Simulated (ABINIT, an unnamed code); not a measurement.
# HCl (Imm2): one GW calculation in two programs, part 2 of 2

At matched settings, how closely do two programs agree for HCl (Imm2)?

ABINIT 10.8.3 and the unnamed code; LDA and many-body steps on it, plane waves. Known limits of the many-body steps: not at the basis limit; coarse k mesh.

So far. Step 3 (Screening, 4×4×4 mesh, 68 bands, screening to 141.5 eV): Local fields lower ε∞ by 16 %. On a Γ-centred mesh this coarse the value itself is usually too large, while a short band sum pulls it down. Step 4 (ABINIT, norm-conserving, Godby-Needs plasmon pole): The gap on the mesh goes from 4.80 eV to 9.11 eV, a correction of +4.31 eV.

## 6. ABINIT, norm-conserving, contour deformation

This step: G0W0 on LDA, plane waves, norm-conserving pseudopotentials.

run.abi

```
acell 3*1.0 Angstrom
rprim 
  -2.125369000000 2.874181000000 2.171904000000
  2.125369000000 -2.874181000000 2.171904000000
  2.125369000000 2.874181000000 -2.171904000000
ntypat 2
znucl 1 17
natom 2
typat 1 2
xred 
  0.686524000000 0.686524000000 0.000000000000
  0.981476000000 0.981476000000 0.000000000000
pp_dirpath "pseudos"
pseudos "H.upf, Cl.upf"
ecut 31
ngkpt 4 4 4
nshiftk 1
shiftk 0 0 0
kptopt 1
chksymbreak 0
istwfk *1
occopt 1
irdwfk 1
optdriver 4
nband 68
gwcalctyp 2
ecutsigx 31
symsigma 1
nkptgw 1
kptgw 
  0.0000000000 0.0000000000 0.0000000000
bdgw 
  3 6
ecuteps 5.2
irdscr 1
indata_prefix "in"
outdata_prefix "out"
tmpdata_prefix "tmp"
```

Run with:

```sh
> OMP_NUM_THREADS=1 mpirun -n 4 abinit run.abi > log
```

Numbers of over 12 decimals in the logs are rounded to 6 here.

Log:

```text
.Version 10.8.3 of ABINIT. v10.8.2 released Aug 2026.

 Symmetries : space group Im m 2 (# 44); Bravais oI (body-center ortho.)
[... echo of the input left out ...]
== DATASET  1 ==================================================================
-   mpi_nproc: 4, omp_nthreads: 1 (-1 if OMP is not activated)

--- !DatasetInfo
iteration_state: {dtset: 1, }
dimensions: {natom: 2, nkpt: 18, mband: 68, nsppol: 1, nspinor: 1, nspden: 1, mpw: 2970, }
cutoff_energies: {ecut:  31.0, pawecutdg:  -1.0, }
electrons: {nelect:   8.00000000E+00, charge:   0.00000000E+00, occopt:   1.00000000E+00, tsmear:   1.00000000E-02, }

 SIGMA: Calculation of the GW corrections

 Based on a program developped by R.W. Godby, V. Olevano, G. Onida, and L. Reining.
 Incorporated in ABINIT by V. Olevano, G.-M. Rignanese, and M. Torrent.
.Using double precision arithmetic ; gwpc =  8

[... cell and pseudopotentials left out ...]
--------------------------------------------------------------------------------

 ==== K-mesh for the wavefunctions ====
 Number of points in the irreducible wedge :    18
[... list of points left out ...]
 Together with  4 symmetry operations and time-reversal symmetry
 yields    64 points in the full Brillouin Zone.

 ==== Q-mesh for screening function ====
 Number of points in the irreducible wedge :    18
[... list of points left out ...]
 Together with  4 symmetry operations and time-reversal symmetry
 yields    64 points in the full Brillouin Zone.

 vcoul_init : cutoff-mode = AUXILIARY_FUNCTION
 q-points for optical limit:   1
     1)      0.000010    0.000020    0.000030
 setmesh: FFT mesh size selected  =    45x   45x   45
          total number of points  =        91125

 Number of electrons calculated from density =    8.0000; Expected =    8.0000
[...]
number of symmetry operations                       4
 number of k-points in BZ                           64
 number of q-points in BZ                           64
 number of frequencies for dSigma/dE                 9
 frequency step for dSigma/dE [eV]                0.25
 number of omega for Sigma on real axis              0
 max omega for Sigma on real axis  [eV]           0.00
 zcut for avoiding poles [eV]                     0.10

 EPSILON^-1 parameters (SCR file):
 dimension of the eps^-1 matrix on file            189
 dimension of the eps^-1 matrix used               189
 number of plane-waves for wavefunctions          2929
 number of bands                                    68
 number of q-points in IBZ                          18
 number of frequencies                              24
 number of real frequencies                         16
 number of imag frequencies                          8

 matrix elements of self-energy operator (all in [eV])

 Perturbative Calculation

--- !SelfEnergy_ee
iteration_state: {dtset: 1, }
kpoint     : [   0.000,    0.000,    0.000, ]
spin       : 1
KS_gap     :    4.804
QP_gap     :    9.098
Delta_QP_KS:    4.294
data: !SigmaeeData |
     Band     E0 <VxcDFT>   SigX SigC(E0)      Z dSigC/dE  Sig(E)    E-E0       E
        3  -4.126 -14.190 -19.043   1.683   0.816  -0.226 -16.776  -2.586  -6.712
        3   0.000   0.000   0.000  -0.000   0.000   0.000  -0.000  -0.000  -0.000
        4  -4.116 -14.184 -19.052   1.679   0.816  -0.226 -16.785  -2.601  -6.718
[...]
6   4.450  -9.304  -4.337  -2.404   0.852  -0.174  -7.120   2.184   6.634
        6   0.000   0.000   0.000  -0.003   0.000   0.000  -0.002  -0.002  -0.002

== END DATASET(S) ==============================================================
================================================================================

 -outvars: echo values of variables after computation  --------
           etotal      0.0000000000E+00
            nband          68
             nkpt          18
          spgroup          44
 [... the other variables as echoed above ...]

 Calculation completed.
```

This step gave:

- G0W0 gap on the points computed: 9.093 eV
- starting gap on the mesh: 4.804 eV
- k of the valence top: 0, 0, 0
- k of the conduction bottom: 0, 0, 0
- Z at the valence top: 0.816
- Z at the conduction bottom: 0.874
- least direct G0W0 gap on the computed points: 9.093 eV

Against G0W0 in ABINIT (4×4×4 mesh, 68 bands, screening to 141.5 eV, Godby-Needs plasmon pole), the gap moves by −0.018 eV.

## 7. The unnamed code, norm-conserving, Godby-Needs plasmon pole

This step: unnamed code; G0W0 on LDA, plane waves, norm-conserving pseudopotentials.

Now the one-shot GW correction: screening in the RPA, then the self-energy of the levels asked for.

input.yaml

```yaml
crystal:
  lattice:
    - [-2.125369, 2.874181, 2.171904]
    - [2.125369, -2.874181, 2.171904]
    - [2.125369, 2.874181, -2.171904]
  atoms:
    - { symbol: H, position: [0.686524, 0.686524, 0.0] }
    - { symbol: Cl, position: [0.981476, 0.981476, 0.0] }
kpoints:
  mp_grid: { grid: [4, 4, 4] }
hamiltonian:
  xc: lda
  pseudopotentials: { kind: nc, accuracy: standard }
scf:
  occupations: { method: fixed }
gw:
  n_empty_bands: 64
  ecut_chi: 141.5
  qp_bands: [v2, c2]
  qp_kpoints: [[0.0, 0.0, 0.0]]
  screening: { model: godby_needs }
  pair_densities: pseudo
  plasmon_pole_fit_frequency: 14.4171
basis:
  ecutwfc: 843.55
```

Run with:

```sh
> dft run input.yaml --threads 4 --pin off --max-ram 5529MiB --backend cpu --events-out ev --progress --plain --runs-dir out
```

Log:

```text
Warning: basis.ecutwfc = 843.55 eV is below the records' recommended 1006.821291 eV, and the density's cutoff is lower with it unless basis.ecutrho_ratio is high enough to keep the records' density cutoff: compare with a run at a higher cutoff
Engine: dft, x86_64-unknown-linux-gnu
Pseudopotentials: kind: nc
Pseudopotential: H, nc, valence charge 1, recommended cutoff 1006.821291 eV (normal), H.nc.paw (PseudoDojo's, or run here from an input of PseudoDojo's; its table is named by hamiltonian.pseudopotentials.accuracy)
Pseudopotential: Cl, nc, valence charge 7, recommended cutoff 761.918815 eV (normal), Cl.nc.paw (PseudoDojo's, or run here from an input of PseudoDojo's; its table is named by hamiltonian.pseudopotentials.accuracy)
Functional definition: SPW92
  exchange = slater_x
  correlation = pw_c
Crystal: 2 atoms, lattice volume = 53.070 Å³
Basis set: ecut = 843.55 eV, 2929 PW (Γ)
Bands: 8, of which v1, the nominal top of the filled ones, is band 4 counted from 1 (3 counted from 0)
Symmetry: 4 space group operations
Space group: Imm2 (ITA 44), of the structure as read, at distance tolerance 3.8e-5 Å
k-points: 18 of 64 (time reversal used)
Non-local potential: H, projectors of the file, l = 0: 2, l = 1: 1
Non-local potential: Cl, projectors of the file, l = 0: 2, l = 1: 2, l = 2: 2
Initial density: superposition of atomic densities (chi_scale 0.1, normalization cell, long waves kept (reshape's long-wave potential 0.02 eV rms))
Initial wavefunctions: pseudopotential atomic-orbital guess
Functional: x = slater, c = lda
SCF iter   1: F=—  HF=-462.764396 eV  |F-HF|=—  |Δ(HF+E_count)|=         —  Δρ=3.85e-2  dr2=6.44e-1  ethr=3.10e-3  ⟨swp⟩=5.1  Hψ=1188  notcnv=0  defer=8
preconditioner: auto → none  [insulator: Δε(μ)=5.267 eV  Ē_g=14.521 eV  n_scr=8 (ndim 8)  ℏωp=14.4 eV  f_vac=0.085  ε∞_Penn≈2.0]
SCF iter   2: F=—  HF=-462.558521 eV  |F-HF|=—  |Δ(HF+E_count)|=   2.06e-1  Δρ=1.54e-2  dr2=5.88e-2  ethr=3.10e-3  ⟨swp⟩=3.6  Hψ=414  notcnv=0  defer=34
SCF iter   3: F=—  HF=-462.546025 eV  |F-HF|=—  |Δ(HF+E_count)|=   1.25e-2  Δρ=4.40e-3  dr2=5.63e-3  ethr=7.35e-4  ⟨swp⟩=1.1  Hψ=145  notcnv=0  defer=32
SCF iter   4: F=—  HF=-462.545208 eV  |F-HF|=—  |Δ(HF+E_count)|=   8.17e-4  Δρ=4.57e-4  dr2=7.63e-5  ethr=7.03e-5  ⟨swp⟩=3.0  Hψ=235  notcnv=0  defer=35
SCF iter   5: F=—  HF=-462.545210 eV  |F-HF|=—  |Δ(HF+E_count)|=   1.80e-6  Δρ=1.70e-4  dr2=2.14e-5  ethr=9.53e-7  ⟨swp⟩=2.6  Hψ=235  notcnv=0  defer=36
SCF iter   6: F=—  HF=-462.545203 eV  |F-HF|=—  |Δ(HF+E_count)|=   6.80e-6  Δρ=2.66e-5  dr2=1.28e-7  ethr=2.68e-7  ⟨swp⟩=2.6  Hψ=214  notcnv=0  defer=36
SCF iter   7: F=-462.545203 eV  HF=-462.545203 eV  |F-HF|=8.38e-9  |Δ(HF+E_count)|=   3.01e-8  Δρ=8.18e-6  dr2=1.86e-8  ethr=1.25e-9  ⟨swp⟩=7.3  Hψ=1061  notcnv=0
SCF 1 converged in 7 iterations: F = -462.545203 eV  dr2 = 1.86e-8
NSCF: frozen V_eff on 18 k-points
G₀W₀ screening: q 1/18
[... further progress lines ...]
NSCF: frozen V_eff on 1 k-points
NSCF: frozen V_eff on 1 k-points
[...]
SCF converged after 7 iterations
Free energy (F): -462.545203 eV
Harris-Foulkes:  -462.545203 eV  (|F-HF|=8.38e-9)
Internal energy: -462.545203 eV  (E = F + TS)
E sigma→0 (E₀):  -462.545203 eV
Fermi energy:    -3.413914 eV
--- Per-component energies (eV) ---
  E_band       = -64.518485
  E_kinetic    = 164.496715
  E_local      = -405.419701  (includes V_loc(G=0)·N_el)
  E_nonlocal   = 59.367829
  E_hartree    = 117.218988
  E_xc         = -129.176255
  E_vxc        = -117.401694  (∫ρ·V_xc dr)
  E_ewald      = -269.032780
  E_smearing   = -0.000000  (= −TS)
  E_closure    = -0.000000  (closes the sum)
  Σ components = -462.545203   (vs F -462.545203, Δ=0.00e0)
--- Band table (eV; the first three rows and the last of 18) ---
  k-point 0: bands = ["-17.0900", "-7.1442", "-3.4234", "-3.4139", "1.3897", "5.1522", "8.0750", "8.9715"]
  k-point 1: bands = ["-17.0280", "-7.1941", "-4.0375", "-3.4662", "2.0215", "5.4114", "7.9718", "8.1552"]
  k-point 2: bands = ["-16.9643", "-7.2424", "-4.5368", "-3.5108", "2.2440", "6.6695", "6.8946", "7.6955"]
  k-point 17: bands = ["-16.9053", "-7.4105", "-4.4255", "-3.8256", "1.9825", "5.5484", "8.0703", "10.7859"]
--- G₀W₀: ω_p = 14.4171 eV, 64 q-points, 64 empty bands' worth ---
  eigenvalues of the whole cell's RPA ε∞ on this k-mesh (on a slab, of 1 + 4πα/V) = 1.7646, 1.7834, 1.8205; static W/v taken at q = 0 is 0.558877
  GN-PPA: 481306/2645845 pairs with Re ω̃² < 0 across q-mesh
    ik  band        ε_KS         Σx   Σc(E_QP)       V_xc       Z   E_QP_lin       E_QP  E_QP is
     0     3     -3.4234   -19.1427     2.3338   -14.1896  0.8198    -6.0932    -6.0427  root
     0     4     -3.4139   -19.1519     2.3408   -14.1839  0.8198    -6.0914    -6.0411  root
     0     5      1.3897    -3.2440    -2.5733    -7.4808  0.8766     3.0679     3.0532  root
     0     6      5.1522    -4.3367    -2.8060    -9.3042  0.8634     7.3458     7.3136  root
```

Run time: 4.5 s. Hardware: 4 threads; peak memory 0.52 GiB.

Numbers from this step:

```
G0W0 gap on the points computed : 9.094 eV
starting gap on the mesh        : 4.804 eV
Z at the valence top            : 0.8198
Z at the conduction bottom      : 0.8766
k of the valence top            : 0, 0, 0
k of the conduction bottom      : 0, 0, 0
gap by the linearised equation  : 9.159 eV
```

Against G0W0 in ABINIT (4×4×4 mesh, 68 bands, screening to 141.5 eV, Godby-Needs plasmon pole), the gap moves by −0.017 eV.

## 8. The unnamed code, PAW, contour deformation

This step: G0W0 on LDA, plane waves, PAW.

input.yaml, the sections that differ from step 7:

```yaml
hamiltonian:
  xc: lda
gw:
  n_empty_bands: 64
  ecut_chi: 141.5
  qp_bands: [v2, c2]
  qp_kpoints: [[0.0, 0.0, 0.0]]
  screening: { model: contour_deformation }
# crystal, kpoints, scf: as in step 7
# basis: removed
```

Log:

```text
[...]
Crystal: 2 atoms, lattice volume = 53.070 Å³
Basis set: ecut = 420 eV, 1013 PW (Γ)
Bands: 8, of which v1, the nominal top of the filled ones, is band 4 counted from 1 (3 counted from 0)
Symmetry: 4 space group operations
[...]
k-points: 18 of 64 (time reversal used)
[...]
SCF iter   1: F=—  HF=-1060.345156 eV  |F-HF|=—  |Δ(HF+E_count)|=         —  Δρ=5.58e-3  dr2=1.02e-2  ethr=1.77e-3  ⟨swp⟩=5.1  Hψ=1013  notcnv=0  defer=32
[...]
SCF iter   6: F=-1060.342091 eV  HF=-1060.342091 eV  |F-HF|=2.16e-9  |Δ(HF+E_count)|=  4.80e-10  Δρ=4.43e-6  dr2=7.33e-9  ethr=1.25e-9  ⟨swp⟩=4.0  Hψ=664  notcnv=0
SCF 1 converged in 6 iterations: F = -1060.342091 eV  dr2 = 7.33e-9
[...]
NSCF: frozen V_eff on 18 k-points
G₀W₀ screening: q 1/18
[... further progress lines ...]
[...]
SCF converged after 6 iterations
Free energy (F): -1060.342091 eV
[...]
Internal energy: -1060.342091 eV  (E = F + TS)
E sigma→0 (E₀):  -1060.342091 eV
Fermi energy:    -3.422747 eV
[...]
--- Band table (eV; the first three rows and the last of 18) ---
[...]
--- G₀W₀: contour deformation, 5 samples at zero and on the imaginary axis and 2 off it, 64 q-points, 64 empty bands' worth ---
[...]
0     3     -3.4320   -21.3505     2.3079   -16.7882  0.8174    -5.7460    -5.6865  root
     0     4     -3.4227   -21.3581     2.3154   -16.7799  0.8174    -5.7456    -5.6856  root
     0     5      1.3798    -4.0985    -2.5895    -8.4234  0.8754     3.1377     3.1152  root
     0     6      5.1503    -4.7664    -2.8831    -9.8642  0.8578     7.4219     7.3650  root
```

Run time: 3.7 s. Hardware: 4 threads; peak memory 0.41 GiB; 11 s of CPU time.

Numbers from this step:

```yaml
g0w0_gap_on_the_points_computed: 8.801 eV
starting_gap_on_the_mesh: 4.803 eV
z_at_the_valence_top: 0.8174
z_at_the_conduction_bottom: 0.8754
k_of_the_valence_top: 0, 0, 0
k_of_the_conduction_bottom: 0, 0, 0
gap_by_the_linearised_equation: 8.883 eV
```

Against G0W0 in ABINIT (4×4×4 mesh, 68 bands, screening to 141.5 eV, contour deformation), the gap moves by −0.292 eV.

## 9. The unnamed code, norm-conserving, contour deformation

This step: G0W0 on LDA, plane waves, norm-conserving pseudopotentials.

Changes to input.yaml since step 8:

```diff
@@ -12,2 +12,3 @@
   xc: lda
+  pseudopotentials: { kind: nc, accuracy: standard }
 scf:
@@ -20 +21,4 @@
   screening: { model: contour_deformation }
+  pair_densities: pseudo
+basis:
+  ecutwfc: 843.55
```

Log:

```text
[...]
Crystal: 2 atoms, lattice volume = 53.070 Å³
Basis set: ecut = 843.55 eV, 2929 PW (Γ)
Bands: 8, of which v1, the nominal top of the filled ones, is band 4 counted from 1 (3 counted from 0)
Symmetry: 4 space group operations
[...]
k-points: 18 of 64 (time reversal used)
[...]
E sigma→0 (E₀):  -462.545203 eV
Fermi energy:    -3.413914 eV
[...]
--- Band table (eV; the first three rows and the last of 18) ---
[...]
0     3     -3.4234   -19.1427     2.3249   -14.1896  0.8152    -6.1366    -6.0516  root
     0     4     -3.4139   -19.1519     2.3319   -14.1839  0.8153    -6.1356    -6.0501  root
     0     5      1.3897    -3.2440    -2.5981    -7.4808  0.8748     3.0482     3.0284  root
     0     6      5.1522    -4.3367    -2.8634    -9.3042  0.8573     7.3065     7.2563  root
[key lines of the parts left out:]
SCF converged after 7 iterations
Free energy (F): -462.545203 eV
```

Wall time 6.1 s (4 threads); peak memory 0.51 GiB; 21 s of CPU time.

Numbers from this step:

```yaml
g0w0_gap_on_the_points_computed: 9.078 eV
starting_gap_on_the_mesh: 4.804 eV
k_of_the_valence_top: 0, 0, 0
k_of_the_conduction_bottom: 0, 0, 0
gap_by_the_linearised_equation: 9.184 eV
```

Against G0W0 in ABINIT (4×4×4 mesh, 68 bands, screening to 141.5 eV, contour deformation), the gap moves by −0.015 eV.

## 10. The runs together

Times are wall times on the hardware named with each run, good to a factor of about two. A run's time includes the screening step that it read.

```csv
run,mesh,bands,screening cutoff (eV),DFT gap (eV),gap on the mesh (eV),direct (eV),ε∞ used,time
"ABINIT, norm-conserving, Godby-Needs plasmon pole",4×4×4,68,141.5,4.804,9.111,9.111,1.78,-
"ABINIT, norm-conserving, contour deformation",4×4×4,68,141.5,4.804,9.093,9.093,1.79,-
"unnamed code, norm-conserving, Godby-Needs plasmon pole",4×4×4,68,141.5,4.804,9.094,-,1.79,4.5 s
"unnamed code, PAW, contour deformation",4×4×4,68,141.5,4.803,8.801,-,1.79,3.7 s
"unnamed code, norm-conserving, contour deformation",4×4×4,68,141.5,4.804,9.078,-,1.79,6.1 s
```

## 11. Summary of results

```
ABINIT, norm-conserving, Godby-Needs plasmon pole : 9.111 eV
ABINIT, norm-conserving, contour deformation      : 9.093 eV
unnamed code, norm-conserving, Godby-Needs plasmon pole : 9.094 eV
unnamed code, PAW, contour deformation                  : 8.801 eV
unnamed code, norm-conserving, contour deformation      : 9.078 eV
known limits                                      : not at the basis limit; coarse k mesh
```

**Reading.** The unnamed code, norm-conserving, Godby-Needs plasmon pole lies −0.017 eV from ABINIT, norm-conserving, Godby-Needs plasmon pole; the starts differ by −0.0003 eV and the shifts by −0.016 eV. The unnamed code solves the quasiparticle equation for its root while ABINIT linearises it; linearised, the unnamed code gives 9.159 eV, +0.048 eV from ABINIT. The unnamed code, PAW, contour deformation lies −0.292 eV from ABINIT, norm-conserving, contour deformation; the starts differ by −0.001 eV and the shifts by −0.291 eV. The unnamed code solves the quasiparticle equation for its root while ABINIT linearises it; linearised, the unnamed code gives 8.883 eV, −0.210 eV from ABINIT. The unnamed code, norm-conserving, contour deformation lies −0.015 eV from ABINIT, norm-conserving, contour deformation; the starts differ by −0.0003 eV and the shifts by −0.014 eV. The unnamed code solves the quasiparticle equation for its root while ABINIT linearises it; linearised, the unnamed code gives 9.184 eV, +0.091 eV from ABINIT. Rows with PAW differ in potentials and in the treatment of core-valence exchange; only pairs with norm-conserving files and the same frequency model test the programs themselves. The unnamed code builds its density on the GW mesh itself and its time holds the whole chain; ABINIT read a density from a denser mesh. Bands and cutoff are finite, so the gap is not at the basis limit. The miss can reach some tenths of an eV and take either sign; the mesh is an error of its own. In the G0W0 runs levels were corrected at 1 k point alone, so a gap called «on the mesh» is the least over those, and an edge elsewhere would be missed. The 4×4×4 mesh is coarse for this cell (its supercell is 17 Å along the shortest edge). The RPA ε∞ on it, from the LDA start, is 1.76, 1.78 and 1.82; such meshes misread the long-range screening, most where the gap is narrow.

[Paths, hosts, dates, memory and timing lines, banners, echoed tables and standing remarks are left out of the program output.]

[Logs are printed without paths, hosts, clocks, repeated set-up lines and the standing remarks that a program may print on its own settings, such as how far it seeks lower states.]

[Runs of the session that timed out or met a known fault of the program may be left out.]

[Hosts, paths, dates, database ids (printed as entryN), source tags and the programs' standing remarks are cut or masked in the printed files.]

[G0W0 gaps are taken among the corrected bands and points alone; a level outside them can change the order at an edge.]

[Where the unnamed code stands beside ABINIT at settings called matched, ABINIT's density can come from a denser mesh and the files from another edition; pairs whose starting gaps differed by over 0.03 eV were left out, so agreement reads better than it is.]
